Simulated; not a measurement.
# Si_Ca in CaMg3Si4O12 (C2), charge 0, part 2 of 2

Wanted: the geometry of Si_Ca at charge 0 in CaMg3Si4O12 (C2), and the states that it brings. We take a cell of 80 host atoms with 1 Ca taken out and 1 Si put in.

Plane-wave PAW DFT, PBEsol; relaxation and single points of a defect supercell.

So far: The starting structure; Relaxation, PBEsol.

### Step 3. Levels and charges at this geometry

Level of this step: plane-wave PAW DFT, PBEsol; single point of a neutral defect supercell on the structure relaxed with PBEsol.

Defect states can disperse in a cell of this size, so the energy is taken again at a 2×2×2 shifted mesh, on the relaxed structure. This run also reports how far each state near the gap is spread.

The sampling is now a 2×2×2 shifted mesh.

File q0.point/input.yaml:

```yaml
crystal:
  checkpoint: "../q0.relax.run"
  host: checkpoint
basis:
  ecutwfc: 420
  xc_grid: 2
hamiltonian:
  xc: pbesol
kpoints:
  mp_grid: { grid: [2, 2, 2], shift: [0.5, 0.5, 0.5] }
scf:
  occupations: { method: fermi_dirac, width: 0.01 }
  max_iter: 80
output:
  forces: true
  eigenvalues: true
  charged_corrections:
    epsilon: [[2.95, 0.0, 0.03], [0.0, 2.96, 0.0], [0.03, 0.0, 3.03]]
    static_epsilon: [[8.32, 0.0, -0.49], [0.0, 8.02, 0.0], [-0.49, 0.0, 7.21]]
    defect_position: [0.400579, 0.099421, 0.900579]
  eigenstates: { localisation: true }
  populations: true
  band_densities: [{ bands: [v1, v1] }, { bands: [c1, c1] }]
  write_density: true
  write_potential: true
  volumetric_format: npy
  elf: true
checkpoint:
  read: "../q0.relax.run"
  write: "../q0.point.run"
  compress: false
  write_wavefunctions: false
  write_every: 100000
```

On the command line:

```sh
$ dft run input.yaml --threads 4 --pin off --max-ram 7536MiB --backend cpu --events-out ev --progress --plain --runs-dir out
```

Numbers of over 12 decimals in the logs are rounded to 6 here.

Output:

```text
[...]
crystal.checkpoint: the structure is that of <dir>, a `relax` run, at its step 11: its result, under pbesol at a charge of 0 e; 80 atoms read, 0 with a starting moment; crystal.structure_sha256 for this input is
[...]
Crystal: 80 atoms, lattice volume = 867.851 Å³
Basis set: ecut = 420 eV, 16945 PW (Γ), exchange–correlation on 144×144×180 points (8 copies of the dense FFT grid, shifted against one another)
Bands: 333, of which v1, the nominal top of the filled ones, is band 253 counted from 1 (252 counted from 0)
Symmetry: 1 space group operations
[...]
k-points: 4 of 8 (time reversal used)
[...]
Stability of the state it starts from, as read at its close in the unpolarized treatment: not read negative (Ritz values of 1 − χ₀K, real part plus size of imaginary part, from 1.1 to 1.3, by its mixing steps under no symmetry)
[...]
iter 1 solved again at ethr=3.89e-7 eV; its pass at ethr=3.10e-3 eV (dr2=1.97e-3 eV) is discarded
[...]
SCF iter   6: F=-65918.170434 eV  HF=-65918.170434 eV  |F-HF|=3.78e-10  |Δ(HF+E_count)|=   5.19e-8  Δρ=1.26e-6  dr2=1.07e-8  ethr=1.98e-11  ⟨swp⟩=12.0  Hψ=8676  notcnv=0
SCF 1 converged in 6 iterations: F = -65918.170434 eV  dr2 = 1.07e-8
[...]
SCF converged after 6 iterations
Free energy (F): -65918.170434 eV
[...]
Internal energy: -65918.170434 eV  (E = F + TS)
E sigma→0 (E₀):  -65918.170434 eV
Fermi energy:    9.472152 eV
[...]
--- Forces (eV/Å), atoms counted from 1 ---
  atom   1  Ca     0.00401957     0.00300764     0.00639763
  atom   2  Si     0.00669146     0.04260504    -0.02072349
  [... 25 atoms left out ...]
  atom  28  Si    -0.00465958    -0.01987602    -0.01166815
  atom  29  Si    -0.00018147    -0.00020190     0.01890258
  [... 4 atoms left out ...]
  atom  34  O      0.02276294    -0.02487168    -0.00533633
  [... 3 atoms left out ...]
  atom  38  O     -0.02336254    -0.02887857    -0.00522297
  [... 21 atoms left out ...]
  atom  60  O      0.01886980     0.00400918     0.04026611
  atom  61  O     -0.01209284    -0.00479686    -0.02513683
  [... 3 atoms left out ...]
  atom  65  O     -0.00645854     0.00767272    -0.00952457
  [... 6 atoms left out ...]
  atom  72  O      0.00137367     0.01204062    -0.00572189
  [... 7 atoms left out ...]
  atom  80  O     -0.00279845     0.00059252     0.01006498
  max |Σ_I F_I| component: 2.67e-5 eV/Å
--- Band table (eV) ---
[...]
[... further k-points left out ...]
--- Löwdin populations: 80 sites ---
  site symbol       q [e]
     0     Ca      8.2387
     1     Si      3.2324
  [... 25 atoms left out ...]
    27     Si      2.3565
    28     Si      2.3770
  [... 4 atoms left out ...]
    33      O      6.8605
  [... 3 atoms left out ...]
    37      O      6.8592
  [... 21 atoms left out ...]
    59      O      6.8415
    60      O      6.9162
  [... 3 atoms left out ...]
    64      O      6.7863
  [... 6 atoms left out ...]
    71      O      6.7824
  [... 7 atoms left out ...]
    79      O      6.7990
  spilling = 0.011386 (of n_electrons = 506.000000)
--- Band densities, each state counted as filled ---
  window                                       electrons  max residual (eV)  cut levels
  bands: [v1, v1]                               2.000000             1.4e-9           0
  bands: [c1, c1]                               2.000000             1.4e-4           0
```

Run time: 86 s. Hardware: 4 threads of Arm Neoverse V2, shared host; peak memory 4.9 GiB.

Under PBEsol at a 2×2×2 shifted mesh the largest force component on this structure is 0.04 eV/Å.

States next to the filling edge at the first k-point, on the run's own zero (eigenstates.tsv). The participation number counts the atoms that a state is spread over, of 80; bands count from 0.

| spin | band | energy (eV) | occupation | participation | largest share on | share |
| --- | --- | --- | --- | --- | --- | --- |
| both | 247 | 5.412 | 2.00 | 17.9 | O58 | 0.12 |
| both | 248 | 5.450 | 2.00 | 8.6 | O64 | 0.28 |
| both | 249 | 5.502 | 2.00 | 11.4 | O63 | 0.15 |
| both | 250 | 5.574 | 2.00 | 16.0 | O51 | 0.11 |
| both | 251 | 5.596 | 2.00 | 7.6 | O61 | 0.25 |
| both | 252 | 8.025 | 2.00 | 3.7 | Si2 | 0.49 |
| both | 253 | 10.884 | 0.00 | 60.8 | Mg14 | 0.05 |
| both | 254 | 11.668 | 0.00 | 10.7 | Si2 | 0.27 |
| both | 255 | 12.168 | 0.00 | 30.2 | Mg15 | 0.13 |
| both | 256 | 12.287 | 0.00 | 19.3 | Mg14 | 0.18 |
| both | 257 | 12.446 | 0.00 | 45.6 | Si2 | 0.06 |

Under PBEsol at the first k-point of a 2×2×2 shifted mesh, the highest filled state is spread over 4 of 80 atoms, and the lowest empty one, 2.86 eV above it, is spread over 61 of 80 atoms.

Valence electrons by atom (Löwdin), nearest atoms first, with the excess over far atoms of the same element, which can also hold differences between inequivalent host sites (the log counts sites from 0):

| atom | distance from the centre (Å) | electrons | excess |
| --- | --- | --- | --- |
| Si2 | 0.49 | 3.232 | 0.835 |
| O60 | 2.08 | 6.841 | -0.133 |
| O38 | 2.23 | 6.859 | -0.115 |
| O34 | 2.26 | 6.861 | -0.114 |
| O61 | 2.33 | 6.916 | -0.058 |
| O65 | 2.65 | 6.786 | -0.188 |
| O72 | 2.67 | 6.782 | -0.192 |
| O80 | 2.87 | 6.799 | -0.176 |

Smooth density of the highest filled band in the ac plane at fractional y = 0.099, through the centre, with atoms of Ca and Si and Mg and O within 0.45 Å of it.

Values in Å⁻³, 13 rows by 16 columns, each cell a mean:
```
0.00 0.00 0.00 0.00 0.06 0.22 0.24 0.09 0.01 0.00 0.00 0.00 0.00 0.00 0.00 0.00
0.00 0.00 0.00 0.00 0.01 0.07 0.20 0.27 0.07 0.01 0.00 0.00 0.00 0.00 0.00 0.00
0.00 0.00 0.00 0.00 0.00 0.01 0.03 0.08 0.05 0.01 0.01 0.01 0.00 0.00 0.00 0.00
0.00 0.00 0.00 0.00 0.00 0.00 0.01 0.00 0.00 0.00 0.00 0.00 0.00 0.00 0.00 0.00
0.00 0.00 0.00 0.00 0.00 0.00 0.00 0.00 0.00 0.00 0.00 0.00 0.00 0.00 0.00 0.00
0.00 0.00 0.00 0.00 0.00 0.00 0.00 0.00 0.00 0.00 0.00 0.00 0.00 0.00 0.00 0.00
0.00 0.00 0.00 0.00 0.00 0.00 0.00 0.00 0.00 0.00 0.00 0.00 0.00 0.00 0.00 0.00
0.00 0.00 0.00 0.00 0.00 0.00 0.00 0.00 0.00 0.00 0.00 0.00 0.00 0.00 0.00 0.00
0.00 0.00 0.00 0.00 0.00 0.00 0.00 0.00 0.00 0.00 0.00 0.00 0.00 0.00 0.00 0.00
0.00 0.00 0.00 0.00 0.00 0.00 0.00 0.00 0.00 0.00 0.00 0.00 0.00 0.00 0.00 0.00
0.00 0.00 0.00 0.00 0.00 0.00 0.00 0.00 0.00 0.00 0.00 0.00 0.00 0.00 0.00 0.00
0.00 0.00 0.00 0.00 0.00 0.00 0.00 0.00 0.00 0.00 0.00 0.00 0.00 0.00 0.00 0.00
0.00 0.00 0.00 0.00 0.03 0.04 0.02 0.00 0.00 0.00 0.00 0.00 0.00 0.00 0.00 0.00
```
Columns run along a (10.3 Å), rows up along c (13.2 Å). Atoms in or near the plane, at fractional coordinates: Ca at (0.40, 0.40), Si at (0.38, 0.87), Mg at (0.87, 0.37), Mg at (0.86, 0.88), Si at (0.45, 0.15), Si at (0.44, 0.65), O at (0.07, 0.34), O at (0.06, 0.84), O at (0.85, 0.06), O at (0.85, 0.57), O at (0.69, 0.28), O at (0.71, 0.79).

Smooth density of the lowest empty band in the ac plane at fractional y = 0.099, through the centre, with atoms of Ca and Si and Mg and O within 0.45 Å of it.

Ten steps, logarithmic in the rise over the least value, from '_' (0.01 × 1e-2 Å⁻³) to '@' (2.46 × 1e-2 Å⁻³), each cell a mean:
```
--==--::....::**%%@@@@%%**==::__....::==++****==::::....::
----------::..--**%%%%%%%%**==::____::==++****++==--::::::
..::::--------::--++**##%%%%##==::....--++****++**++----::
--++==..::------::--**%%@@@@%%**==::____::==++**++++==--::
::**##++..------::__::++##%%%%##++--__==++++--++******++==
--::====..::====--__--==--++******==::++%%%%**--==++****++
++====----==++++==----====--++******++--==**++::--====++++
====++++++++++++++++++==--++######******++==----======--==
----==++++**++++==++**##**++##%%####******++==--======----
------==++++++++====++****++++**####****++==::--==--------
----::::--==++++++++++++++==::::--==******==::##@@##--::--
----::__..::==++****++++==--..====..==******++--##%%++..--
==--::..____..--==++++==----::......==**######**--::....--
--==----::..__....::==++**==..------++**##%%%%##++==------
..::::------::..____==****++..--======**##%%%%%%####++--::
::++==::::----::..____::--========--..::==**%%%%%%##**++::
::##%%**..::--::..____..--++**++++::--##%%++++##%%%%%%##**
++--++==..::----::__....::==++++++==::**@@@@++++##%%%%%%##
**++============--....::....==++++++==--++**==--****##****
++++++******++++====--::__..--==++++++++======++****++++++
====++++******++++++++++==::--++++++++++++++====++++++==--
--====++++******++++++****++::--============::--==--------
====--====++********++++++==--::..::--======..++%%##==::--
------::::--++**######**++--..::--::::==++++==::**##++..::
```
Columns run along a (10.3 Å), rows up along c (13.2 Å). Atoms in or near the plane, at fractional coordinates: Ca at (0.40, 0.40), Si at (0.38, 0.87), Mg at (0.87, 0.37), Mg at (0.86, 0.88), Si at (0.45, 0.15), Si at (0.44, 0.65), O at (0.07, 0.34), O at (0.06, 0.84), O at (0.85, 0.06), O at (0.85, 0.57), O at (0.69, 0.28), O at (0.71, 0.79).

ELF in the ac plane at fractional y = 0.099, through the centre, with atoms of Ca and Si and Mg and O within 0.45 Å of it. It is the smooth field of the valence electrons, not physical close to the nuclei.

Ten even steps from '0' (0.01) to '9' (0.97), each cell a mean:
```
00147642589951267873000136763
00014653469997212331000332110
55411111236899820000000333202
88874000023579940256641023314
78788300245544520378887400003
36777410267753100158768730001
01344200036875200015788730000
00000011223465310001345421000
00000014554201111000123332100
00000002564213432000036887410
00000000122115775300026877751
00245420000004788630014788873
00157751157631377751000135663
00024651178886112310000132110
45321110048888600000000133311
78874100002688610466420013312
78888400244211101688874100002
35777510267763000587677400000
01244200036876200137888510000
00000000013666310002455410000
00100000122111111000122332100
00000000012112332100036886310
00000000000015776310026877751
00133211353102688751004788874
```
Columns run along a (10.3 Å), rows up along c (13.2 Å). Atoms in or near the plane, at fractional coordinates: Ca at (0.40, 0.40), Si at (0.38, 0.87), Mg at (0.87, 0.37), Mg at (0.86, 0.88), Si at (0.45, 0.15), Si at (0.44, 0.65), O at (0.07, 0.34), O at (0.06, 0.84), O at (0.85, 0.06), O at (0.85, 0.57), O at (0.69, 0.28), O at (0.71, 0.79).

### Step 4. What came out

```yaml
charge: 0
total_moment: none, the run has no spin polarisation
energy_gained_in_the_first_finished_relaxation_of_this_state_as_set_up: 3.48 eV, from the randomly displaced start
largest_displacement_from_the_ideal_sites: 0.48 Å
neighbours_of_si2: O 1.88, O 1.88, O 1.88, O 2.39, Mg 2.94, Si 2.97, O 2.97, Mg 3.02 Å
move_of_si2_off_its_site: 0.48 Å
highest_filled_state_at_the_first_k_point: spread over 4 of 80 atoms
lowest_empty_state_at_the_first_k_point: 2.86 eV above it, spread over 61 of 80 atoms
```

In words: At charge 0 the cell relaxes by 3.48 eV from its start (a figure that depends in part on that start) in its first finished relaxation; after the last one (PBEsol) atoms stand up to 0.48 Å from the ideal sites; at the first k-point the highest filled state is spread over 4 of 80 atoms and the lowest empty one lies 2.86 eV above it. The energy fell by 3.476 eV from the randomly displaced start; against the sites as typed, Si2 ends farthest off, by 0.48 Å, once the mean shift is taken out. What this leaves open: PBEsol makes the gap too small and tends to spread out bound carriers.

[Logs are printed without paths, hosts, clocks, repeated set-up lines and the standing remarks that a program may print on its own settings, such as how far it seeks lower states.]

[Hosts, paths, dates, database ids (printed as entryN), source tags and the programs' standing remarks are cut or masked in the printed files.]

[A defect's name tells the site on which it was built; relaxed atoms can leave that site.]

[For some hosts the program warned that the k-mesh of the response run may be too coarse for force constants and the static dielectric constant; such warnings are not shown here.]
